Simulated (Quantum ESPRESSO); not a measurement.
# Bands by layer and vacuum level of the (100) face of bcc Ba (4-atom slab), part 8 of 9

Aim: the bands that angle-resolved photoemission would see on the (100) face of bcc Ba (4-atom slab), and the vacuum level.

Quantum ESPRESSO 7.5; DFT, PBE, plane waves, ultrasoft GBRV pseudopotentials, scalar-relativistic (the session's first sound run).

So far. Step 8 (Projected DOS and spectra): At the Fermi level the DOS is 6.41 states/eV a cell, and on the broadened curves Ba 5d holds 73 % of the total there.

## Step 9: Bands by layer (continued)

Peaks of A(k,E) at the labelled points: for each region the eleven nearest the zero at most, each over 6 % of that point's highest, and the highest may be left out; weight and spread sum the levels within three half widths or 0.3 eV, so near peaks share levels. Peaks of the spectral function, the first 40 of 51 rows:

```
point  weight on  E (eV)  A (1/eV)  weight near the peak  rms spread of levels (eV)
    M      total   -0.56      3.87                     2                          0
    M      total    0.42     7.845                     8                      0.269
    M      total    0.76      5.44                     6                      0.189
    M      total    1.56     6.919                     6                      0.286
    M      total    2.14     4.214                     4                      0.277
    M        top   -0.56     1.059                 0.507                          0
    M        top    0.42      2.75                 2.526                      0.235
    M        top    1.56     3.079                 2.681                      0.282
    M        top    2.14     1.765                 1.715                      0.277
    M     middle   -0.58     1.754                 0.986                          0
    M     middle    0.46     2.366                 2.945                      0.279
    M     middle     0.8      2.73                 2.474                      0.195
    M     middle    1.58     0.719                 0.571                      0.287
    M     middle    2.14     0.611                 0.514                      0.275
    Γ      total   -2.46      1.83                     1                          0
    Γ      total   -1.78     1.943                     1                          0
    Γ      total   -0.82     2.439                     3                      0.224
    Γ      total   -0.38     3.764                     4                      0.349
    Γ      total    0.14     2.778                     5                      0.471
    Γ      total    0.68     4.318                     4                       0.32
    Γ      total       1     3.419                     3                      0.172
    Γ      total    1.66     7.874                     8                      0.262
    Γ      total    2.22     8.722                    10                      0.294
    Γ        top   -2.46     0.494                 0.253                          0
    Γ        top   -1.78     0.795                 0.436                          0
    Γ        top   -0.84     0.748                 0.763                      0.236
    Γ        top   -0.38     0.942                 1.191                       0.39
    Γ        top    0.14     1.068                 1.746                      0.437
    Γ        top    0.68     1.766                 1.619                       0.31
    Γ        top    1.64     2.679                 2.379                      0.255
    Γ        top    2.22     2.347                 3.015                      0.306
    Γ     middle   -2.46     0.838                 0.493                          0
    Γ     middle   -1.78     0.345                 0.127                          0
    Γ     middle   -0.38     1.861                 1.611                      0.263
    Γ     middle    1.06     0.961                 0.857                       0.33
    Γ     middle    1.66     2.396                 2.594                      0.247
    Γ     middle     2.2     3.002                 3.324                      0.277
    X      total   -0.78     6.145                     4                      0.059
    X      total    0.38     4.619                     6                      0.251
    X      total    0.88     6.977                     8                       0.38
```

States with weight above 0.08 nearest the zero at M of the zone, within the window kept, -2.5 to 2.7 eV (levels that the program groups as degenerate share a row):

```
E (eV)  weight, total  weight, top  weight, middle
 -0.58           2.00         0.51            0.99
  0.06           2.00         0.76            0.47
  0.38           2.00         0.76            0.47
  0.47           2.00         0.70            0.60
  0.82           2.00         0.30            1.40
  1.51           2.00         0.97            0.06
  1.61           2.00         0.88            0.23
  2.16           2.00         0.84            0.28
```

States with weight above 0.08 nearest the zero at Γ of the zone, within the window kept, -2.5 to 2.7 eV (levels that the program groups as degenerate share a row):

```
E (eV)  weight, total  weight, top  weight, middle
 -1.78           1.00         0.44            0.13
 -0.85           1.00         0.32            0.35
 -0.43           1.00         0.20            0.59
 -0.33           1.00         0.24            0.53
  0.13           1.00         0.43            0.14
  0.65           1.00         0.42            0.02
  0.68           1.00         0.46            0.03
  1.03           1.00         0.31            0.38
  1.62           2.00         0.79            0.43
  1.66           2.00         0.64            0.73
```

States with weight above 0.08 nearest the zero at X of the zone, within the window kept, -2.5 to 2.7 eV (levels that the program groups as degenerate share a row):

```
E (eV)  weight, total  weight, top  weight, middle
 -0.84           2.00         0.38            1.25
 -0.72           2.00         0.85            0.30
  0.35           2.00         0.90            0.18
  0.78           2.00         0.63            0.73
  0.94           2.00         0.49            1.01
  1.41           2.00         0.64            0.70
  1.49           2.00         0.84            0.32
  1.63           2.00         0.81            0.28
  2.45           2.00         0.58            0.82
```

## Step 10: With spin–orbit coupling: self-consistent run

This step: DFT, PBE, plane waves, norm-conserving PseudoDojo pseudopotentials, with spin-orbit coupling (Quantum ESPRESSO 7.5).

Spin–orbit coupling splits and shifts levels of heavy atoms, so the bands are solved again with spinors.

File scf.in:

```
&control
  calculation = 'scf'
  prefix = 'pes'
  outdir = './tmp'
  pseudo_dir = './pp'
  tprnfor = .true.
/
&system
  ibrav = 0
  nat = 4
  ntyp = 1
  ecutwfc = 44.0
  ecutrho = 176.0
  occupations = 'smearing'
  nbnd = 72
  smearing = 'fd'
  degauss = 0.00367
  noncolin = .true.
  lspinorb = .true.
/
&electrons
  conv_thr = 2.4e-08
  mixing_beta = 0.3
  electron_maxstep = 120
  mixing_mode = 'local-TF'
/
ATOMIC_SPECIES
Ba 137.3270 Ba.upf
CELL_PARAMETERS angstrom
 5.012999940 0.000000000 0.000000000
 0.000000000 5.012999940 0.000000000
 0.000000000 0.000000000 20.519502120
ATOMIC_POSITIONS crystal
Ba 1.000000000 1.000000000 0.688580550
Ba 0.500000000 0.500000000 0.561076050
Ba 1.000000000 1.000000000 0.438923950
Ba 0.500000000 0.500000000 0.311419450
K_POINTS automatic
8 8 1 0 0 0
```

Launch:

```bash
$ OMP_NUM_THREADS=1 mpirun -n 4 pw.x -nk 4 -in scf.in > scf.out
```

Log:

```text
[banner, memory and clock lines left out]
Program PWSCF v.7.5 starts

          URL

     Message from routine setup:
     using ibrav=0 with symmetry is DISCOURAGED, use correct ibrav instead

     G-vector sticks info

     bravais-lattice index     =            0
     lattice parameter (alat)  =       9.4732  a.u.
     unit-cell volume          =    3479.8363 (a.u.)^3
     number of atoms/cell      =            4
     number of atomic types    =            1
     number of electrons       =        40.00
     number of Kohn-Sham states=           72
     kinetic-energy cutoff     =      44.0000  Ry
     charge density cutoff     =     176.0000  Ry
     scf convergence threshold =      2.4E-08
     mixing beta               =       0.3000
     number of iterations used =            8  local-TF  mixing
     Exchange-correlation= PBE
                           (   1   4   3   4   0   0   0)
     Non magnetic calculation with spin-orbit

     celldm(1)=   9.473197  celldm(2)=   0.000000  celldm(3)=   0.000000
     celldm(4)=   0.000000  celldm(5)=   0.000000  celldm(6)=   0.000000

     crystal axes: (cart. coord. in units of alat)
               a(1) = (   1.000000   0.000000   0.000000 )
               a(2) = (   0.000000   1.000000   0.000000 )
               a(3) = (   0.000000   0.000000   4.093258 )

     reciprocal axes: (cart. coord. in units 2 pi/alat)
               b(1) = (  1.000000  0.000000  0.000000 )
               b(2) = (  0.000000  1.000000  0.000000 )
               b(3) = (  0.000000  0.000000  0.244304 )

     PseudoPot. # 1 for Ba read from file:
     ./pp/Ba.upf
     Pseudo is Norm-conserving + core correction, Zval = 10.0
     Generated using ONCVPSP code by D. R. Hamann
     Using radial grid of 1958 points, 10 beta functions with:
                l(1) =   0
                l(2) =   0
                l(3) =   1
                l(4) =   1
                l(5) =   1
                l(6) =   1
                l(7) =   2
                l(8) =   2
                l(9) =   2
               l(10) =   2

     atomic species   valence    mass     pseudopotential
     Ba               10.00   137.32700     Ba( 1.00)

     16 Sym. Ops., with inversion, found ( 8 have fractional translation)

   Cartesian axes

     site n.     atom                  positions (alat units)
         1        Ba     tau(   1) = (   1.0000000   1.0000000   2.8185378  )
         2        Ba     tau(   2) = (   0.5000000   0.5000000   2.2966290  )
         3        Ba     tau(   3) = (   1.0000000   1.0000000   1.7966290  )
         4        Ba     tau(   4) = (   0.5000000   0.5000000   1.2747202  )

     number of k points=    15  Fermi-Dirac smearing, width (Ry)=  0.0037
                       cart. coord. in units 2pi/alat
        k(    1) = (   0.0000000   0.0000000   0.0000000), wk =   0.0156250
        k(    2) = (   0.0000000   0.1250000   0.0000000), wk =   0.0625000
        k(    3) = (   0.0000000   0.2500000   0.0000000), wk =   0.0625000
        k(    4) = (   0.0000000   0.3750000   0.0000000), wk =   0.0625000
        k(    5) = (   0.0000000  -0.5000000   0.0000000), wk =   0.0312500
        k(    6) = (   0.1250000   0.1250000   0.0000000), wk =   0.0625000
        k(    7) = (   0.1250000   0.2500000   0.0000000), wk =   0.1250000
        k(    8) = (   0.1250000   0.3750000   0.0000000), wk =   0.1250000
        k(    9) = (   0.1250000  -0.5000000   0.0000000), wk =   0.0625000
        k(   10) = (   0.2500000   0.2500000   0.0000000), wk =   0.0625000
        k(   11) = (   0.2500000   0.3750000   0.0000000), wk =   0.1250000
        k(   12) = (   0.2500000  -0.5000000   0.0000000), wk =   0.0625000
        k(   13) = (   0.3750000   0.3750000   0.0000000), wk =   0.0625000
        k(   14) = (   0.3750000  -0.5000000   0.0000000), wk =   0.0625000
        k(   15) = (  -0.5000000  -0.5000000   0.0000000), wk =   0.0156250

     Dense  grid:   137083 G-vectors     FFT dimensions: (  48,  48, 180)

     Initial potential from superposition of free atoms

     starting charge      39.9336, renormalised to      40.0000

     negative rho (up, down):  6.319E-05 0.000E+00
     Starting wfcs are   40 randomized atomic wfcs +   32 random wfcs

     per-process dynamical memory:   382.9 Mb

     Self-consistent Calculation

     iteration #  1     ecut=    44.00 Ry     beta= 0.30
     Davidson diagonalization with overlap
     ethr =  1.00E-02,  avg # of iterations =  9.9

     total energy              =    -224.81157528 Ry
     estimated scf accuracy    <       0.73222056 Ry

     iteration #  2     ecut=    44.00 Ry     beta= 0.30
     Davidson diagonalization with overlap
     ethr =  1.83E-03,  avg # of iterations =  1.5

     total energy              =    -224.73734116 Ry
     estimated scf accuracy    <       0.49626858 Ry

     iteration #  3     ecut=    44.00 Ry     beta= 0.30
     Davidson diagonalization with overlap
     ethr =  1.24E-03,  avg # of iterations =  1.7

     total energy              =    -224.77035620 Ry
     estimated scf accuracy    <       0.04605922 Ry

     iteration #  4     ecut=    44.00 Ry     beta= 0.30
     Davidson diagonalization with overlap
     ethr =  1.15E-04,  avg # of iterations = 10.9

     total energy              =    -224.76275745 Ry
     estimated scf accuracy    <       0.04776302 Ry

     iteration #  5     ecut=    44.00 Ry     beta= 0.30
     Davidson diagonalization with overlap
     ethr =  1.15E-04,  avg # of iterations =  4.5

     total energy              =    -224.76815042 Ry
     estimated scf accuracy    <       0.00694399 Ry

     iteration #  6     ecut=    44.00 Ry     beta= 0.30
     Davidson diagonalization with overlap
     ethr =  1.74E-05,  avg # of iterations =  9.1

     total energy              =    -224.76554569 Ry
     estimated scf accuracy    <       0.01841746 Ry

     iteration #  7     ecut=    44.00 Ry     beta= 0.30
     Davidson diagonalization with overlap
     ethr =  1.74E-05,  avg # of iterations =  6.0

     total energy              =    -224.76614696 Ry
     estimated scf accuracy    <       0.00277853 Ry

     iteration #  8     ecut=    44.00 Ry     beta= 0.30
     Davidson diagonalization with overlap
     ethr =  6.95E-06,  avg # of iterations =  7.6

     negative rho (up, down):  5.299E-07 0.000E+00

     total energy              =    -224.76686544 Ry
     estimated scf accuracy    <       0.00052842 Ry

     iteration #  9     ecut=    44.00 Ry     beta= 0.30
     Davidson diagonalization with overlap
     ethr =  1.32E-06,  avg # of iterations =  7.9

     total energy              =    -224.76698532 Ry
     estimated scf accuracy    <       0.00008468 Ry

     iteration # 10     ecut=    44.00 Ry     beta= 0.30
     Davidson diagonalization with overlap
     ethr =  2.12E-07,  avg # of iterations =  2.4

     negative rho (up, down):  1.496E-08 0.000E+00

     total energy              =    -224.76701603 Ry
     estimated scf accuracy    <       0.00001063 Ry

     iteration # 11     ecut=    44.00 Ry     beta= 0.30
     Davidson diagonalization with overlap
     ethr =  2.66E-08,  avg # of iterations =  7.3

     total energy              =    -224.76701907 Ry
     estimated scf accuracy    <       0.00000462 Ry

     iteration # 12     ecut=    44.00 Ry     beta= 0.30
     Davidson diagonalization with overlap
     ethr =  1.15E-08,  avg # of iterations =  3.1

     total energy              =    -224.76701899 Ry
     estimated scf accuracy    <       0.00001259 Ry

     iteration # 13     ecut=    44.00 Ry     beta= 0.30
     Davidson diagonalization with overlap
     ethr =  1.15E-08,  avg # of iterations =  1.9

     total energy              =    -224.76702006 Ry
     estimated scf accuracy    <       0.00000006 Ry

     iteration # 14     ecut=    44.00 Ry     beta= 0.30
     Davidson diagonalization with overlap
     ethr =  1.52E-10,  avg # of iterations =  4.5

     total energy              =    -224.76701995 Ry
     estimated scf accuracy    <       0.00000033 Ry

     iteration # 15     ecut=    44.00 Ry     beta= 0.30
     Davidson diagonalization with overlap
     ethr =  1.52E-10,  avg # of iterations =  2.7

     total energy              =    -224.76701987 Ry
     estimated scf accuracy    <       0.00000003 Ry

     iteration # 16     ecut=    44.00 Ry     beta= 0.30
     Davidson diagonalization with overlap
     ethr =  6.26E-11,  avg # of iterations =  2.0

     End of self-consistent calculation

          k = 0.0000 0.0000 0.0000 ( 17053 PWs)   bands (ev):

   -27.7368 -27.7368 -27.7368 -27.7368 -26.9974 -26.9974 -26.9598 -26.9598
   -14.3079 -14.3079 -14.3075 -14.3075 -13.6351 -13.6351 -13.5103 -13.5103
   -12.2925 -12.2925 -12.2899 -12.2899 -12.2196 -12.2196 -12.2176 -12.2176
   -11.6440 -11.6440 -11.5859 -11.5859 -11.4655 -11.4655 -11.4112 -11.4112
    -0.6533  -0.6533   0.0364   0.0364   0.9675   0.9675   1.3834   1.3834
     1.4859   1.4859   1.9575   1.9575   2.4763   2.4763   2.5039   2.5039
     2.8671   2.8671   3.4160   3.4160   3.4513   3.4513   3.4968   3.4968
     3.5074   3.5074   3.8334   3.8335   3.9728   3.9728   4.0873   4.0873
     4.1027   4.1027   4.1880   4.1880   4.2091   4.2092   4.9164   4.9172

          k = 0.0000 0.1250 0.0000 ( 17108 PWs)   bands (ev):

   -27.7364 -27.7364 -27.7363 -27.7363 -26.9956 -26.9956 -26.9609 -26.9609
   -14.3098 -14.3098 -14.3093 -14.3093 -13.6344 -13.6344 -13.5190 -13.5190
   -12.2931 -12.2931 -12.2903 -12.2903 -12.2245 -12.2245 -12.2233 -12.2233
   -11.6418 -11.6418 -11.5919 -11.5919 -11.4672 -11.4672 -11.4208 -11.4208
    -0.5172  -0.5172   0.1462   0.1462   1.0419   1.0419   1.4585   1.4585
     1.5670   1.5670   1.9928   1.9928   2.4913   2.4913   2.5272   2.5272
     2.8238   2.8238   3.2738   3.2738   3.3561   3.3561   3.4078   3.4078
[...]
k = 0.0000 0.2500 0.0000 ( 17104 PWs)   bands (ev):

[...]
k = 0.0000 0.3750 0.0000 ( 17122 PWs)   bands (ev):

[...]
k = 0.0000-0.5000 0.0000 ( 17144 PWs)   bands (ev):

[...]
k = 0.1250 0.1250 0.0000 ( 17100 PWs)   bands (ev):

[...]
k = 0.1250 0.2500 0.0000 ( 17123 PWs)   bands (ev):

[...]
k = 0.1250 0.3750 0.0000 ( 17171 PWs)   bands (ev):

[...]
k = 0.1250-0.5000 0.0000 ( 17186 PWs)   bands (ev):

[...]
k = 0.2500 0.2500 0.0000 ( 17166 PWs)   bands (ev):

[...]
k = 0.2500 0.3750 0.0000 ( 17176 PWs)   bands (ev):

[...]
k = 0.2500-0.5000 0.0000 ( 17180 PWs)   bands (ev):

[...]
k = 0.3750 0.3750 0.0000 ( 17190 PWs)   bands (ev):

[...]
k = 0.3750-0.5000 0.0000 ( 17152 PWs)   bands (ev):

[...]
k =-0.5000-0.5000 0.0000 ( 17236 PWs)   bands (ev):

[...]
-14.3340 -14.3340 -14.3340 -14.3340 -13.6154 -13.6154 -13.6154 -13.6154
   -12.3041 -12.3041 -12.3041 -12.3041 -12.2891 -12.2891 -12.2891 -12.2891
   -11.6516 -11.6516 -11.6516 -11.6516 -11.5037 -11.5037 -11.5037 -11.5037
     1.2389   1.2389   1.2389   1.2389   1.8715   1.8715   1.8715   1.8715
     2.1908   2.1908   2.1908   2.1908   2.2844   2.2844   2.2844   2.2844
     2.6347   2.6347   2.6347   2.6347   3.2939   3.2939   3.2939   3.2939
     3.4618   3.4618   3.4618   3.4618   3.9961   3.9961   3.9961   3.9961
     5.1467   5.1467   5.1467   5.1467   5.1863   5.1863   5.1863   5.1863

     the Fermi energy is     1.8165 ev

!    total energy              =    -224.76701997 Ry
     estimated scf accuracy    <          1.4E-09 Ry
     smearing contrib. (-TS)   =      -0.00370954 Ry
     internal energy E=F+TS    =    -224.76331043 Ry

     The total energy is F=E-TS. E is the sum of the following terms:
     one-electron contribution =    -429.90906068 Ry
     hartree contribution      =     216.57011429 Ry
     xc contribution           =     -52.86844657 Ry
     ewald contribution        =      41.44408252 Ry

     convergence has been achieved in  16 iterations

     Forces acting on atoms (cartesian axes, Ry/au):

     atom    1 type  1   force =     0.00000000    0.00000000    0.00050986
     atom    2 type  1   force =     0.00000000    0.00000000   -0.00449646
     atom    3 type  1   force =     0.00000000    0.00000000    0.00449646
     atom    4 type  1   force =     0.00000000    0.00000000   -0.00050986

     Total force =     0.006400     Total SCF correction =     0.000098

     XML data file, charge density, pseudopotentials, collected wavefunctions

                                        0.00s GPU  (     388 calls)
```

It took 4.3 min on 4 MPI ranks of Intel Xeon 6975P-C (Granite Rapids), shared host; 17 min of CPU time.

This step gave:

* free energy: -3058.1111 eV
* Fermi energy: 1.817 eV

(Continued in part 9 of 9.)

[Logs are printed without paths, hosts, clocks, repeated set-up lines and the standing remarks that a program may print on its own settings, such as how far it seeks lower states.]

[Hosts, paths, dates, database ids (printed as entryN), source tags and the programs' standing remarks are cut or masked in the printed files.]

[Maps of the electrostatic potential energy from the unnamed code leave out the sawtooth potential of an applied field or a dipole correction, so their vacuum need not be flat; work functions include it.]
